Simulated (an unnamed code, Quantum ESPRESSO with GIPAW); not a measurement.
# Shieldings and field gradients in HfSiO4 (Hafnon)

The task is to compute the NMR parameters of HfSiO4 (Hafnon) site by site.

Main program and level: Quantum ESPRESSO with GIPAW 8.0dev (patched build); DFT, PBEsol, plane-wave PAW (pslibrary 1.0.0 recipes), scalar-relativistic, GIPAW; a patched development version of the program.

## (1) Set-up

Symmetry: I4_1/amd, No. 141, tetragonal system. Conventional cell: a = 6.572 Å, b = 6.572 Å, c = 5.963 Å, α = 90.00°, β = 90.00°, γ = 90.00°. Nearest to Hf lie 8 O at 2.11 to 2.25 Å. Si has 4 O at 1.64 Å nearest. O has 1 Si at 1.64 Å and 2 Hf at 2.11 to 2.25 Å nearest. Farther neighbours and most contacts between anions are not listed.

As a file:

```cif
data_structure
_symmetry_space_group_name_H-M 'P 1'
_symmetry_Int_Tables_number 1
_cell_length_a 5.5217
_cell_length_b 5.5217
_cell_length_c 5.5217
_cell_angle_alpha 106.953
_cell_angle_beta 106.953
_cell_angle_gamma 114.635
_cell_volume 128.80
loop_
_atom_site_label
_atom_site_type_symbol
_atom_site_fract_x
_atom_site_fract_y
_atom_site_fract_z
_atom_site_occupancy
Hf1 Hf 0.00000 0.00000 0.00000 1
Hf2 Hf 0.75000 0.25000 0.50000 1
Si3 Si 0.50000 0.50000 0.00000 1
Si4 Si 0.25000 0.75000 0.50000 1
O5 O 0.68303 0.49759 0.81456 1
O6 O 0.24759 0.93303 0.31456 1
O7 O 0.68303 0.86848 0.18544 1
O8 O 0.61848 0.93303 0.68544 1
O9 O 0.06697 0.38152 0.31456 1
O10 O 0.50241 0.31697 0.18544 1
O11 O 0.06697 0.75241 0.68544 1
O12 O 0.13152 0.31697 0.81456 1
```

The cell is an entry of the Crystallography Open Database; it need not be the form that is stable at ambient conditions.

This structure had its atoms relaxed beforehand (DFT, PBEsol, plane-wave PAW (pslibrary 1.0.0 recipes), Quantum ESPRESSO with GIPAW), starting from the database entry, since shieldings follow bond lengths closely.

## (2) The SCF step

GIPAW is a response on top of the ground state, so the wavefunctions come first. Their errors pass straight into the induced current, hence the tight threshold. No empty states are asked for: the response is solved without them. The mesh has a spacing of 0.36 Å⁻¹ at most. The PAW files were made with ld1.x from the pslibrary 1.0.0 recipes, with GIPAW reconstruction switched on.

run_scf.py reads:

```python
from ase import Atoms
from ase.calculators.espresso import Espresso, EspressoProfile

atoms = Atoms(
    ['Hf', 'Hf', 'Si', 'Si', 'O', 'O', 'O', 'O', 'O', 'O', 'O', 'O'],
    cell=[
        [-3.28625000, 3.28625000, 2.98160000],
        [3.28625000, -3.28625000, 2.98160000],
        [3.28625000, 3.28625000, -2.98160000],
    ],
    scaled_positions=[
        [-0.00000000, -0.00000000, -0.00000000],
        [0.75000000, 0.25000000, 0.50000000],
        [0.50000000, 0.50000000, 0.00000000],
        [0.25000000, 0.75000000, 0.50000000],
        [0.68303356, 0.49758881, 0.81455525],
        [0.24758881, 0.93303356, 0.31455525],
        [0.68303356, 0.86847832, 0.18544475],
        [0.61847832, 0.93303356, 0.68544475],
        [0.06696644, 0.38152168, 0.31455525],
        [0.50241119, 0.31696644, 0.18544475],
        [0.06696644, 0.75241119, 0.68544475],
        [0.13152168, 0.31696644, 0.81455525],
    ],
    pbc=True,
)
atoms.calc = Espresso(
    profile=EspressoProfile(command='mpirun -np 4 pw.x -nk 4', pseudo_dir='./'),
    pseudopotentials={
        'Hf': 'Hf.pbesol-spn-kjpaw_psl.1.0.0-gipaw.UPF',
        'Si': 'Si.pbesol-n-kjpaw_psl.1.0.0-gipaw.UPF',
        'O': 'O.pbesol-n-kjpaw_psl.1.0.0-gipaw.UPF',
    },
    input_data={
        'control': {'calculation': 'scf', 'prefix': 'x', 'outdir': './tmp/'},
        'system': {'ecutwfc': 55, 'ecutrho': 330, 'nbnd': 40},
        'electrons': {'conv_thr': 1.0e-10, 'mixing_beta': 0.7, 'electron_maxstep': 100},
    },
    kpts=(4, 4, 4),
    koffset=(0, 0, 0),
)
print('energy', atoms.get_potential_energy(), 'eV')
```

ASE writes espresso.pwi from it and starts pw.x, whose log goes to espresso.pwo.

espresso.pwi reads:

```
&CONTROL
   calculation      = 'scf'
   outdir           = './tmp/'
   prefix           = 'x'
   pseudo_dir       = './'
/
&SYSTEM
   nbnd             = 40
   ecutwfc          = 55
   ecutrho          = 330
   ntyp             = 3
   nat              = 12
   ibrav            = 0
/
&ELECTRONS
   electron_maxstep = 100
   conv_thr         = 1e-10
   mixing_beta      = 0.7
/
&IONS
/
&CELL
/
&FCP
/
&RISM
/
ATOMIC_SPECIES
Hf 178.49 Hf.pbesol-spn-kjpaw_psl.1.0.0-gipaw.UPF
Si 28.085 Si.pbesol-n-kjpaw_psl.1.0.0-gipaw.UPF
O 15.999 O.pbesol-n-kjpaw_psl.1.0.0-gipaw.UPF

K_POINTS automatic
4 4 4  0 0 0

CELL_PARAMETERS angstrom
-3.28625000000000 3.28625000000000 2.98160000000000
3.28625000000000 -3.28625000000000 2.98160000000000
3.28625000000000 3.28625000000000 -2.98160000000000

ATOMIC_POSITIONS angstrom
Hf 0.0000000000 0.0000000000 0.0000000000  
Hf -0.0000000000 3.2862500000 1.4908000000  
Si 0.0000000000 0.0000000000 2.9816000000  
Si 3.2862500000 0.0000000000 1.4908000000  
O 2.0674143806 3.2862500000 1.0914657250  
O 3.2862500000 -1.2188356194 2.5822657250  
O 1.2188356522 -0.0000000329 4.0730657548  
O 3.2862499671 1.2188356522 2.5822657548  
O 2.0674143478 0.0000000329 0.3993342452  
O 0.0000000000 1.2188356194 1.8901342750  
O 4.5050856194 0.0000000000 0.3993342750  
O 3.2862500329 2.0674143478 -1.0914657548
```

The run is started by

```sh
$ python run_scf.py
```

The log of the run:

```text
Warning: card &CELL ignored
Warning: card &FCP ignored
Warning: card &RISM ignored

     using ibrav=0 with symmetry is DISCOURAGED, use correct ibrav instead

     bravais-lattice index     =            0
     lattice parameter (alat)  =      10.4344  a.u.
     unit-cell volume          =     869.1749 (a.u.)^3
     number of atoms/cell      =           12
     number of atomic types    =            3
     number of electrons       =        80.00
     number of Kohn-Sham states=           40
     kinetic-energy cutoff     =      55.0000  Ry
     charge density cutoff     =     330.0000  Ry
     scf convergence threshold =      1.0E-10
     mixing beta               =       0.7000
     number of iterations used =            8  plain     mixing
     Exchange-correlation= SLA-PW-PSX-PSC
                           (   1   4  10   8   0   0   0)
[...]
Hf               12.00   178.49000     Hf( 1.00)
     Si                4.00    28.08500     Si( 1.00)
     O                 6.00    15.99900     O ( 1.00)

     16 Sym. Ops., with inversion, found ( 8 have fractional translation)
[...]
number of k points=    13
[...]
Dense  grid:    87897 G-vectors     FFT dimensions: (  64,  64,  64)

     Smooth grid:    47939 G-vectors     FFT dimensions: (  60,  60,  50)

     Check: negative core charge=   -0.000001

     Initial potential from superposition of free atoms

     starting charge      79.9954, renormalised to      80.0000
     Starting wfcs are   60 randomized atomic wfcs

     Self-consistent Calculation

     iteration #  1     ecut=    55.00 Ry     beta= 0.70
     Davidson diagonalization with overlap
     ethr =  1.00E-02,  avg # of iterations =  2.0

     total energy              =   -1794.12267203 Ry
     estimated scf accuracy    <       3.77846019 Ry

     iteration #  2     ecut=    55.00 Ry     beta= 0.70
     Davidson diagonalization with overlap
     ethr =  4.72E-03,  avg # of iterations =  6.8

     total energy              =   -1796.26274973 Ry
     estimated scf accuracy    <       2.10013954 Ry

     iteration #  3     ecut=    55.00 Ry     beta= 0.70
     Davidson diagonalization with overlap
     ethr =  2.63E-03,  avg # of iterations =  2.0

     total energy              =   -1796.12997723 Ry
     estimated scf accuracy    <       0.51082146 Ry

[...]
total energy              =   -1796.59920130 Ry
[...]
iteration # 26     ecut=    55.00 Ry     beta= 0.70
     Davidson diagonalization with overlap
     ethr =  9.62E-13,  avg # of iterations =  1.7

     total energy              =   -1796.59920130 Ry
     estimated scf accuracy    <          1.7E-09 Ry

     iteration # 27     ecut=    55.00 Ry     beta= 0.70
     Davidson diagonalization with overlap
     ethr =  9.62E-13,  avg # of iterations =  6.2

     End of self-consistent calculation
     [one-electron energies left out]

!    total energy              =   -1796.59920130 Ry
     total all-electron energy =    -62655.811245 Ry
     estimated scf accuracy    <          4.1E-11 Ry

     The total energy is the sum of the following terms:
     one-electron contribution =    -116.16329961 Ry
     hartree contribution      =     109.37431954 Ry
     xc contribution           =    -154.61833124 Ry
     ewald contribution        =    -361.93733470 Ry
     one-center paw contrib.   =   -1273.25455530 Ry

     convergence has been achieved in  27 iterations
[...]
JOB DONE.
```

Run time: 2.2 min. Hardware: 4 MPI ranks of Arm Neoverse V1, shared host; peak memory 0.85 GiB.

It converged in 27 cycles to an estimated accuracy of 4e-11 Ry, on 13 irreducible k-points.

## (3) GIPAW: job nmr

A uniform field breaks periodicity, so gipaw.x applies it as a wave of small q and takes the limit. It solves for the first-order states, builds the induced current and gets the field at each nucleus by Biot–Savart; the PAW spheres add what the smooth waves miss near the nuclei. pawproj makes the reconstruction use the PAW data sets' own projectors.

nmr.in reads:

```
&inputgipaw
  job = 'nmr'
  prefix = 'x'
  tmp_dir = './tmp/'
  restart_mode = 'from_scratch'
  verbosity = 'low'
  q_gipaw = 0.01
  spline_ps = .true.
  conv_threshold = 1.0d-11
  use_nmr_macroscopic_shape = .false.
  pawproj(1) = .true.
  pawproj(2) = .true.
  pawproj(3) = .true.
/
```

The run is started by

```sh
$ mpirun -np 4 gipaw.x -in nmr.in > nmr.out
```

The log of the run:

```text
[banner, memory and clock lines left out]
[a note of our patched build left out]

     Parallelizing q-star over 1 images

     IMPORTANT: XC functional enforced from input :
     Exchange-correlation= PBESOL
                           (   1   4  10   8   0   0   0)
     Any further DFT definition will be discarded
     Please, verify this is what you really want

     Check: negative core charge=   -0.000001
[...]
projs nearly linearly dependent: l=0  n1,n2= 1, 2  s=  0.99147125
[...]
alpha_pv=    120.5382 eV

     spline_ps is .false., expect some extrapolation errors

     q-space interpolation up to    66.00 Rydberg

     GIPAW job: nmr
     NMR macroscopic correction: no
[...]
Computing the magnetic susceptibility     isolve=0    ethr=  0.1000E-10
     Starting from scratch
     k-point #    1 of    13      pool #  1    cpu time:       1.7
[...]
End of magnetic susceptibility calculation

     f-sum rule (1st term):
           -80.3349          0.0000          0.0000
             0.0000        -80.3349          0.0000
             0.0000          0.0000        -80.3671

     f-sum rule (2nd term):
            -1.6161          0.0000          0.0000
             0.0000         -1.6161          0.0000
             0.0000          0.0000         -1.5835

     f-sum rule (should be   -81.9482):
           -81.9509          0.0000          0.0000
             0.0000        -81.9509          0.0000
             0.0000          0.0000        -81.9506

[... susceptibilities left out ...]
     Contributions to the NMR chemical shifts: -------------------------------

     Macroscopic shape contribution in ppm:                    0.00
             0.0000          0.0000          0.0000
             0.0000          0.0000          0.0000
             0.0000          0.0000          0.0000

     Core contribution in ppm:

     Atom  1  Hf  pos: (  0.000000  0.000000  0.000000)  core sigma:        8991.76
     Atom  2  Hf  pos: ( -0.000000  0.595155  0.269991)  core sigma:        8991.76
     Atom  3  Si  pos: (  0.000000  0.000000  0.539982)  core sigma:         836.91
     Atom  4  Si  pos: (  0.595155  0.000000  0.269991)  core sigma:         836.91
     Atom  5  O   pos: (  0.374418  0.595155  0.197670)  core sigma:         270.50
     Atom  6  O   pos: (  0.595155 -0.220737  0.467660)  core sigma:         270.50
     Atom  7  O   pos: (  0.220737 -0.000000  0.737651)  core sigma:         270.50
     Atom  8  O   pos: (  0.595155  0.220737  0.467660)  core sigma:         270.50
     Atom  9  O   pos: (  0.374418  0.000000  0.072321)  core sigma:         270.50
     Atom 10  O   pos: (  0.000000  0.220737  0.342312)  core sigma:         270.50
     Atom 11  O   pos: (  0.815892  0.000000  0.072321)  core sigma:         270.50
     Atom 12  O   pos: (  0.595155  0.374418 -0.197670)  core sigma:         270.50

     Bare contribution in ppm:

     Atom  1  Hf  pos: (  0.000000  0.000000  0.000000)  bare sigma:          41.90
[...]
Atom  2  Hf  pos: ( -0.000000  0.595155  0.269991)  bare sigma:          41.90
[...]
Atom  3  Si  pos: (  0.000000  0.000000  0.539982)  bare sigma:         -29.23
[...]
Atom  4  Si  pos: (  0.595155  0.000000  0.269991)  bare sigma:         -29.23
[...]
Atom  5  O   pos: (  0.374418  0.595155  0.197670)  bare sigma:          18.74
[...]
Atom  6  O   pos: (  0.595155 -0.220737  0.467660)  bare sigma:          18.74
[...]
Atom  7  O   pos: (  0.220737 -0.000000  0.737651)  bare sigma:          18.74
[...]
Atom  8  O   pos: (  0.595155  0.220737  0.467660)  bare sigma:          18.74
[...]
Atom  9  O   pos: (  0.374418  0.000000  0.072321)  bare sigma:          18.74
[...]
Atom 10  O   pos: (  0.000000  0.220737  0.342312)  bare sigma:          18.74
[...]
Atom 11  O   pos: (  0.815892  0.000000  0.072321)  bare sigma:          18.74
[...]
Atom 12  O   pos: (  0.595155  0.374418 -0.197670)  bare sigma:          18.74
[...]
Diamagnetic contribution in ppm:

     Atom  1  Hf  pos: (  0.000000  0.000000  0.000000)  dia sigma:         -46.94
[...]
Atom  2  Hf  pos: ( -0.000000  0.595155  0.269991)  dia sigma:         -46.94
[...]
Atom  3  Si  pos: (  0.000000  0.000000  0.539982)  dia sigma:           1.88
[...]
Atom  4  Si  pos: (  0.595155  0.000000  0.269991)  dia sigma:           1.88
[...]
Atom  5  O   pos: (  0.374418  0.595155  0.197670)  dia sigma:          18.03
[...]
Atom  6  O   pos: (  0.595155 -0.220737  0.467660)  dia sigma:          18.03
[...]
Atom  7  O   pos: (  0.220737 -0.000000  0.737651)  dia sigma:          18.03
[...]
Atom  8  O   pos: (  0.595155  0.220737  0.467660)  dia sigma:          18.03
[...]
Atom  9  O   pos: (  0.374418  0.000000  0.072321)  dia sigma:          18.03
[...]
Atom 11  O   pos: (  0.815892  0.000000  0.072321)  dia sigma:          18.03
[...]
Atom 12  O   pos: (  0.595155  0.374418 -0.197670)  dia sigma:          18.03
[...]
Paramagnetic contribution in ppm:

     Atom  1  Hf  pos: (  0.000000  0.000000  0.000000)  para sigma:       -6536.72
[...]
Atom  2  Hf  pos: ( -0.000000  0.595155  0.269991)  para sigma:       -6536.72
[...]
Atom  3  Si  pos: (  0.000000  0.000000  0.539982)  para sigma:        -407.74
[...]
Atom  4  Si  pos: (  0.595155  0.000000  0.269991)  para sigma:        -407.74
[...]
Atom  5  O   pos: (  0.374418  0.595155  0.197670)  para sigma:         -23.39
[...]
Atom  6  O   pos: (  0.595155 -0.220737  0.467660)  para sigma:         -23.39
[...]
Atom  7  O   pos: (  0.220737 -0.000000  0.737651)  para sigma:         -23.39
[...]
Atom  8  O   pos: (  0.595155  0.220737  0.467660)  para sigma:         -23.39
[...]
Atom  9  O   pos: (  0.374418  0.000000  0.072321)  para sigma:         -23.39
[...]
Atom 10  O   pos: (  0.000000  0.220737  0.342312)  para sigma:         -23.39
[...]
Atom 11  O   pos: (  0.815892  0.000000  0.072321)  para sigma:         -23.39
[...]
Atom 12  O   pos: (  0.595155  0.374418 -0.197670)  para sigma:         -23.39
[...]
Paramagnetic US occ-occ contribution in ppm:

     Atom  1  Hf  pos: (  0.000000  0.000000  0.000000)  para_oo sigma:         -19.96
[...]
Atom  2  Hf  pos: ( -0.000000  0.595155  0.269991)  para_oo sigma:         -19.96
[...]
Atom  3  Si  pos: (  0.000000  0.000000  0.539982)  para_oo sigma:          -3.09
[...]
Atom  4  Si  pos: (  0.595155  0.000000  0.269991)  para_oo sigma:          -3.09
[...]
Atom  5  O   pos: (  0.374418  0.595155  0.197670)  para_oo sigma:          -1.11
[...]
Atom  6  O   pos: (  0.595155 -0.220737  0.467660)  para_oo sigma:          -1.11
[...]
Atom  7  O   pos: (  0.220737 -0.000000  0.737651)  para_oo sigma:          -1.11
[...]
Atom  8  O   pos: (  0.595155  0.220737  0.467660)  para_oo sigma:          -1.11
[...]
Atom  9  O   pos: (  0.374418  0.000000  0.072321)  para_oo sigma:          -1.11
[...]
Atom 10  O   pos: (  0.000000  0.220737  0.342312)  para_oo sigma:          -1.11
[...]
Atom 11  O   pos: (  0.815892  0.000000  0.072321)  para_oo sigma:          -1.11
[...]
Atom 12  O   pos: (  0.595155  0.374418 -0.197670)  para_oo sigma:          -1.11
[...]
Paramagnetic US L_R Q_R contribution in ppm:

     Atom  1  Hf  pos: (  0.000000  0.000000  0.000000)  para_lq sigma:        2852.35
[...]
Atom  2  Hf  pos: ( -0.000000  0.595155  0.269991)  para_lq sigma:        2852.35
[...]
Atom  3  Si  pos: (  0.000000  0.000000  0.539982)  para_lq sigma:           0.21
[...]
Atom  4  Si  pos: (  0.595155  0.000000  0.269991)  para_lq sigma:           0.21
[...]
Atom  5  O   pos: (  0.374418  0.595155  0.197670)  para_lq sigma:        -204.84
[...]
Atom  6  O   pos: (  0.595155 -0.220737  0.467660)  para_lq sigma:        -204.84
[...]
Atom  7  O   pos: (  0.220737 -0.000000  0.737651)  para_lq sigma:        -204.84
[...]
Atom  8  O   pos: (  0.595155  0.220737  0.467660)  para_lq sigma:        -204.84
[...]
Atom  9  O   pos: (  0.374418  0.000000  0.072321)  para_lq sigma:        -204.84
[...]
Atom 10  O   pos: (  0.000000  0.220737  0.342312)  para_lq sigma:        -204.84
[...]
Atom 11  O   pos: (  0.815892  0.000000  0.072321)  para_lq sigma:        -204.84
[...]
Atom 12  O   pos: (  0.595155  0.374418 -0.197670)  para_lq sigma:        -204.84
[...]
Total NMR chemical shifts in ppm: ---------------------------------------
     (adopting the Simpson convention for anisotropy and asymmetry)-----------

     Atom  1  Hf  pos: (  0.000000  0.000000  0.000000)  Total sigma:        5282.40
          5483.6664         -0.0000          0.0000
             0.0000       5483.6664          0.0000
             0.0000          0.0000       4879.8599

     Hf      1    anisotropy:   -603.81    eta:    0.0000
[...]
Atom  2  Hf  pos: ( -0.000000  0.595155  0.269991)  Total sigma:        5282.40
[... its tensor is left out ...]
     Atom  3  Si  pos: (  0.000000  0.000000  0.539982)  Total sigma:         398.94
           395.2164         -0.0000         -0.0000
            -0.0000        395.2164         -0.0000
             0.0000          0.0000        406.3906

     Si      3    anisotropy:     11.17    eta:    0.0000
[...]
Atom  4  Si  pos: (  0.595155  0.000000  0.269991)  Total sigma:         398.94
[... its tensor is left out ...]
     Atom  5  O   pos: (  0.374418  0.595155  0.197670)  Total sigma:          77.93
            97.8160          0.0000        -12.3660
            -0.0000        110.4711         -0.0000
             7.0736         -0.0000         25.4882

     O       5    anisotropy:    -78.80    eta:    0.2391
[...]
Atom  6  O   pos: (  0.595155 -0.220737  0.467660)  Total sigma:          77.93
[... its tensor is left out ...]
     Atom  7  O   pos: (  0.220737 -0.000000  0.737651)  Total sigma:          77.93
[... its tensor is left out ...]
     Atom  8  O   pos: (  0.595155  0.220737  0.467660)  Total sigma:          77.93
[... its tensor is left out ...]
     Atom  9  O   pos: (  0.374418  0.000000  0.072321)  Total sigma:          77.93
[... its tensor is left out ...]
     Atom 10  O   pos: (  0.000000  0.220737  0.342312)  Total sigma:          77.93
[... its tensor is left out ...]
     Atom 11  O   pos: (  0.815892  0.000000  0.072321)  Total sigma:          77.93
[... its tensor is left out ...]
     Atom 12  O   pos: (  0.595155  0.374418 -0.197670)  Total sigma:          77.93
[... its tensor is left out ...]
```

Wall time 17 min (4 MPI ranks); peak memory 0.48 GiB; 67 min of CPU time.

The f-sum rule is met to 0.0027 of 81.9 (0.003 %). Converged shieldings require that this miss be small, but a small miss does not prove them.

From the symmetric part of each tensor, with principal values σ11 ≤ σ22 ≤ σ33: σ_iso is their mean, the span is σ33 − σ11 and the skew 3(σ_iso − σ22)/span. (gipaw.x prints an anisotropy in another convention.)

| site | atom no. | atoms in cell | σ_iso (ppm) | span (ppm) | skew |
| --- | --- | --- | --- | --- | --- |
| Hf | 1 | 2 | 5282 | 604 | -1.00 |
| Si | 3 | 2 | 398.9 | 11.2 | 1.00 |
| O | 5 | 8 | 77.9 | 85.1 | -0.70 |

The macroscopic shape term is switched off. For a spherical sample the valence susceptibility of this run would add about 8 ppm to every site, a rough estimate, since the susceptibility converges slowly and lacks part of the PAW terms. Differences within the crystal don't depend on it, but shieldings of different compounds can't be compared to better than a few ppm without it.

An axis of order three or more runs through Hf and Si, so two principal values coincide and the skew is ±1. In this run the largest span among the lighter atoms is that of O (site symmetry m), with principal values 25.4, 97.9 and 110.5 ppm.

(Part 1 of 2 ends here.)

[Banner, clock, file and message-heading lines were taken out of the pw.x and gipaw.x logs.]

[Logs are printed without paths, hosts, clocks, repeated set-up lines and the standing remarks that a program may print on its own settings, such as how far it seeks lower states.]

[Hosts, paths, dates, database ids (printed as entryN), source tags and the programs' standing remarks are cut or masked in the printed files.]

[Where no reference line passes its bar on scatter, no shift is given, so a measured shift of this compound may stand uncompared.]
